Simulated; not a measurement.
# How Yb (Fm-3m) expands on warming

Wanted: α(T), C_P(T) and B(T) of Yb in the quasi-harmonic approximation.

Program: an electronic-structure code. Level of theory: DFT PBE, scalar-relativistic, plane waves, PAW. Results are calculated unless marked as measured.

Most raw output is cut from this account.

**1. The starting structure**

Symmetry: Fm-3m, No. 225, cubic system. The conventional cell has a = 5.486 Å, b = 5.486 Å, c = 5.486 Å, α = 90.00°, β = 90.00°, γ = 90.00°. Yb has 12 Yb at 3.88 Å nearest.

**2. A first coarse run**

A cheap single point shows whether the cell is a metal or an insulator and how far it is from rest; that sets the k-mesh and the occupations of what follows.

input.yaml

```yaml
crystal:
  lattice:
    - [0.0, 2.7431, 2.7431]
    - [2.7431, 0.0, 2.7431]
    - [2.7431, 2.7431, 0.0]
  atoms:
    - { symbol: Yb, position: [0.0, 0.0, 0.0] }
kpoints:
  mp_grid: { grid: [6, 6, 6] }
hamiltonian:
  xc: pbe
scf:
  occupations: { method: gaussian, width: 0.1 }
output:
  forces: true
  stress: true
  eigenvalues: true
```

On the command line:

```console
$ dft run input.yaml --threads 4 --pin off --max-ram 8192MiB --backend cpu --events-out ev --progress --plain --runs-dir out
```

Elapsed: 0.33 s, on 4 threads of Arm Neoverse V2, shared host; peak memory 0.28 GiB; 0.83 s of CPU time.

Numbers from this step:

```yaml
pressure: -2.138 GPa
volume_per_atom: 41.28 Å³
gap_on_the_k_mesh: 0.1024 eV
```

The start is under -2.1 GPa at this level and looks like an insulator or semiconductor on this mesh.

**3. Relaxation**

The vibrations must be taken about the equilibrium of this functional, not about the starting cell, so the structure is relaxed.

input.yaml, the sections that differ from step 2:

```yaml
kpoints:
  mp_grid: { grid: [12, 12, 12] }
scf:
  occupations: { method: gaussian, width: 0.01 }
relax:
  adjacent_minimum: "off"
  f_tol: 0.005
  max_steps: 80
  cell: { stress_tol: 0.05 }
# crystal, hamiltonian, output: as in step 2
```

The job ended after 5.3 s (4 threads; peak memory 0.36 GiB).

The steps of the relaxation:

```
step  energy less that of the first step (eV)  largest force component (eV/Å)  pressure (GPa)  volume (Å³)
   1                                   0.0000                          0.0000           -2.23        41.28
   2                                  -0.0276                          0.0000           -1.50        39.00
   3                                  -0.0447                          0.0000            0.41        35.03
   4                                  -0.0452                          0.0000           -0.05        35.81
   5                                  -0.0452                          0.0000            0.00        35.72
  6*                                  -0.0441                          0.0000           -0.05        35.72
   7                                  -0.0442                          0.0000            0.00        35.63
  8*                                  -0.0441                          0.0000            0.00        35.63
```

Relaxation steps marked * repeat the geometry before them on a plane-wave basis chosen anew for their cell, so energy and pressure can jump there.

```
conventional cell, symmetrised  before  after   change
                         a (Å)   5.486  5.224   -4.8 %
                         b (Å)   5.486  5.224   -4.8 %
                         c (Å)   5.486  5.224   -4.8 %
              volume (Å³/atom)   41.28  35.63  -13.7 %
```

Final coordinates:

```xyz
1
Lattice="0.0000 2.6118 2.6118 2.6118 0.0000 2.6118 2.6118 2.6118 0.0000" Properties=species:S:1:pos:R:3 pbc="T T T"
Yb    0.0000    0.0000    0.0000
```

This step gave:

| Property | Result |
| --- | --- |
| pressure | -2.31e-4 GPa |
| volume per atom | 35.63 Å³ |
| gap on the k-mesh | 0.03747 eV |

The relaxation ends with a pressure of 0.00 GPa.

**4. A second relaxation**

The relaxation is run once more from where the first one ended, as the script does after a large change of volume or of the gap, with mesh and occupations reviewed.

input.yaml, the sections that differ from step 3:

```yaml
crystal:
  lattice:
    - [0.0, 2.6117915783, 2.6117915783]
    - [2.6117915783, 0.0, 2.6117915783]
    - [2.6117915783, 2.6117915783, 0.0]
  atoms:
    - { symbol: Yb, position: [0.0, 0.0, 0.0] }
kpoints:
  mp_grid: { grid: [14, 14, 14] }
scf:
  occupations: { method: gaussian, width: 0.1 }
# hamiltonian, output, relax: as in step 3
```

Wall time 1.9 s (4 threads); peak memory 0.37 GiB; 6.8 s of CPU time.

Little changed from the start: no atom moved by 0.005 Å and no cell edge by 0.1 %.

This step gave:

| Item | Value |
| --- | --- |
| pressure | -0.01225 GPa |
| gap on the k-mesh | 0.02343 eV |

**5. Tight relaxation**

The relaxation is repeated with tighter thresholds on force and stress, since phonons are sensitive to what is left; a change of mesh or smearing in the input moves the cell too.

input.yaml, the sections that differ from step 4:

```yaml
kpoints:
  mp_grid: { grid: [16, 16, 16] }
relax:
  adjacent_minimum: "off"
  f_tol: 0.001
  max_steps: 60
  cell: { stress_tol: 0.01 }
# crystal, hamiltonian, scf, output: as in step 4
```

Run time: 2.6 s. Hardware: 4 threads; peak memory 0.39 GiB.

Little changed from the start: no atom moved by 0.005 Å and no cell edge by 0.1 %.

Numbers from this step:

```
pressure          : -2.33e-4 GPa
gap on the k-mesh : 0 eV
```

The residual pressure is -2.3e-4 GPa, small enough for phonons.

**6. A faulty attempt**

This input was changed on purpose, to see how the program answers.

input.yaml, the sections that differ from step 5:

```yaml
scf:
  occupations: { method: gaussian, width: 0.1 }
  max_iter: 60
output:
  eigenvalues: true
phonons:
  method: dfpt
  thermal_expansion: {}
# crystal, kpoints, hamiltonian: as in step 5
# relax: removed
```

Run time: 0.02 s. Hardware: 4 threads; peak memory 0.031 GiB.

The input was rejected at the start.

The program's message: “Error: invalid value for `phonons.thermal_expansion`: set with method: dfpt but no qmesh, whose force constants give each cell's vibrations; set qmesh ([6, 6, 6], say) or remove thermal_expansion”

The fault put into the input: thermal expansion with neither a supercell nor a q mesh.

**7. The quasi-harmonic study**

Thermal expansion follows from how the free energy of the vibrations (and of the electrons in a metal) changes with strain, so the program makes strained cells, their phonons and a fit in one run.

Edit input.yaml of step 6 so:

```diff
@@ -13,3 +13,2 @@
   occupations: { method: gaussian, width: 0.1 }
-  max_iter: 60
 output:
@@ -18,2 +17,4 @@
   method: dfpt
+  qmesh: [2, 2, 2]
+  temperatures: { t_max: 1200.0, t_step: 50 }
   thermal_expansion: {}
```

Wall time 8.6 min (4 threads); peak memory 2 GiB.

This step gave:

```yaml
pressure: 0.007113 GPa
volume_expansion_coefficient_at_298_k: 64.68 1e-6/K
c_p_at_298_k: 25.99 J/mol-atom/K
entropy_at_298_k: 56.77 J/mol-atom/K
isothermal_bulk_modulus_at_298_k: 18.34 GPa
grueneisen_parameter_at_298_k: 1.016
volume_at_298_k: 36.28 Å³/atom
principal_linear_expansion_coefficients_at_298_k: 21.56, 21.56, 21.56 1e-6/K
```

Strained cells of the study; zero-point energy where phonons were solved; the pressures are stresses at a fixed cutoff and can carry an offset from the finite basis. Expansion cells, by row:

```
cell  |a| (Å)  |b| (Å)  |c| (Å)  V (Å³/atom)  E - E_lowest (meV/atom)  pressure, compression positive (GPa)  gap (eV)  zero-point energy (meV/atom)
   1    3.694    3.694    3.694        35.63                        0                                -0.003  0.001086                             -
   2    3.723    3.723    3.723        36.49                    1.187                                -0.451         -                             -
   3    3.664    3.664    3.664        34.79                    1.288                                 0.481  0.005981                             -
   4    3.694    3.694    3.694        35.65                        0                                -0.013   9.88e-4                          11.7
   5    3.713    3.713    3.713        36.19                    0.489                                -0.297         -                         11.52
   6    3.726    3.726    3.726        36.57                    1.401                                -0.487         -                          11.4
   7    3.757    3.757    3.757        37.51                     5.51                                 -0.92         -                         11.09
   8     3.79     3.79     3.79        38.48                    12.21                                -1.311         -                         10.78
   9    3.822    3.822    3.822        39.47                    21.37                                 -1.66         -                         10.46
  10    3.854    3.854    3.854        40.49                    32.86                                 -1.97         -                         10.14
  11    3.658    3.658    3.658         34.6                    1.946                                 0.598  0.007128                             -
  12    3.676    3.676    3.676        35.12                     0.48                                 0.286  0.004041                             -
  13    3.885    3.885    3.885        41.47                    45.65                                -2.228         -                             -
```

Quasi-harmonic; a, b, c are the run's own cell vectors. Expansion, by row:

```
T (K)  a (Å)  b (Å)  c (Å)  alpha (deg)  beta (deg)  gamma (deg)  cell volume (Å³/cell)  alpha_a (1e-6/K)  alpha_b (1e-6/K)  alpha_c (1e-6/K)  alpha_V (1e-6/K)  C_P (J/mol-atom/K)  C_V (J/mol-atom/K)  S (J/mol-atom/K)  B_T (GPa)  B_S (GPa)  Grueneisen  extrapolation  fit error (1e-6/K)
    0  3.696  3.696  3.696           60          60           60                  35.71                 0                 0                 0                 0                   0                   0                 0      19.68      19.68           -              0                   0
   50  3.698  3.698  3.698           60          60           60                  35.75             14.61             14.61             14.61             43.83               19.08               19.04              14.6      19.58      19.62        0.97              0                0.02
  100  3.701  3.701  3.701           60          60           60                  35.84             18.63             18.63             18.63              55.9               23.49               23.36             29.61      19.37      19.48           1              0                0.02
  150  3.704  3.704  3.704           60          60           60                  35.94             19.88             19.88             19.88             59.63               24.63               24.41             39.38      19.13       19.3       1.012              0                0.02
  200  3.708  3.708  3.708           60          60           60                  36.05             20.58             20.58             20.58             61.73                25.2               24.89             46.55      18.88      19.11       1.017              0                0.02
  250  3.712  3.712  3.712           60          60           60                  36.17             21.11             21.11             21.11             63.32               25.62               25.21             52.22      18.61      18.91       1.018              0                0.02
298.1  3.716  3.716  3.716           60          60           60                  36.28             21.56             21.56             21.56             64.68               25.99               25.49             56.77      18.34       18.7       1.017              0                0.02
  300  3.716  3.716  3.716           60          60           60                  36.28             21.58             21.58             21.58             64.74               26.01                25.5             56.93      18.33      18.69       1.016              0                0.02
  350   3.72   3.72   3.72           60          60           60                   36.4             22.07             22.07             22.07              66.2               26.45               25.85             60.97      18.03      18.46       1.012              0                0.02
  400  3.724  3.724  3.724           60          60           60                  36.52             22.65             22.65             22.65             67.94               27.07               26.35             64.54      17.72      18.21       1.005              0                0.02
  450  3.728  3.728  3.728           60          60           60                  36.65              23.4              23.4              23.4              70.2               27.95                27.1             67.77       17.4      17.95       0.995              0                0.02
  500  3.733  3.733  3.733           60          60           60                  36.78             24.39             24.39             24.39             73.17               29.15               28.14             70.78      17.06      17.67       0.982              0                0.03
  550  3.738  3.738  3.738           60          60           60                  36.92             25.64             25.64             25.64             76.91               30.63               29.42             73.62      16.69      17.38        0.97              0                0.04
  600  3.742  3.742  3.742           60          60           60                  37.06             27.12             27.12             27.12             81.35                32.3               30.86             76.36       16.3      17.07       0.959              0                0.04
  650  3.748  3.748  3.748           60          60           60                  37.22             28.78             28.78             28.78             86.33               34.09               32.36             79.02      15.89      16.74        0.95              0                0.05
  700  3.753  3.753  3.753           60          60           60                  37.39             30.57             30.57             30.57              91.7                35.9               33.85             81.61      15.46      16.39       0.943              0                0.06
  750  3.759  3.759  3.759           60          60           60                  37.56             32.44             32.44             32.44             97.32               37.71                35.3             84.15      15.01      16.03       0.936              0                0.06
  800  3.765  3.765  3.765           60          60           60                  37.75             34.36             34.36             34.36             103.1               39.48               36.67             86.64      14.55      15.66        0.93              0                0.07
  850  3.772  3.772  3.772           60          60           60                  37.95             36.29             36.29             36.29             108.9                41.2               37.96             89.08      14.08      15.28       0.923              0                0.07
  900  3.779  3.779  3.779           60          60           60                  38.17             38.21             38.21             38.21             114.6               42.84               39.14             91.48      13.61      14.89       0.916              0                0.08
  950  3.787  3.787  3.787           60          60           60                  38.39             40.08             40.08             40.08             120.2                44.4               40.23             93.84      13.13       14.5       0.908              0                0.09
 1000  3.794  3.794  3.794           60          60           60                  38.63             41.89             41.89             41.89             125.7               45.87               41.22             96.16      12.67       14.1       0.899              0                0.11
 1050  3.802  3.802  3.802           60          60           60                  38.88             43.61             43.61             43.61             130.8               47.24                42.1             98.43      12.22      13.71       0.889              0                0.13
 1100  3.811  3.811  3.811           60          60           60                  39.14             45.23             45.23             45.23             135.7               48.51               42.89             100.7      11.78      13.32       0.878              0                0.12
 1150   3.82   3.82   3.82           60          60           60                  39.41             46.73             46.73             46.73             140.2               49.68               43.59             102.8      11.35      12.94       0.866              0                 0.1
 1200  3.829  3.829  3.829           60          60           60                  39.69              48.1              48.1              48.1             144.3               50.75               44.21               105      10.95      12.56       0.854              0                0.16
```

[end of part 1 of 2]

[Logs are printed without paths, hosts, clocks, repeated set-up lines and the standing remarks that a program may print on its own settings, such as how far it seeks lower states.]

[Hosts, paths, dates, database ids (printed as entryN), source tags and the programs' standing remarks are cut or masked in the printed files.]

[A step with changed settings may run another functional than the one named; its input shows which.]

[Pressures of single members of a volume series are the stress at the run's cutoff; with an incomplete basis they can lie off −dE/dV of the same runs, and they are not shown converged.]
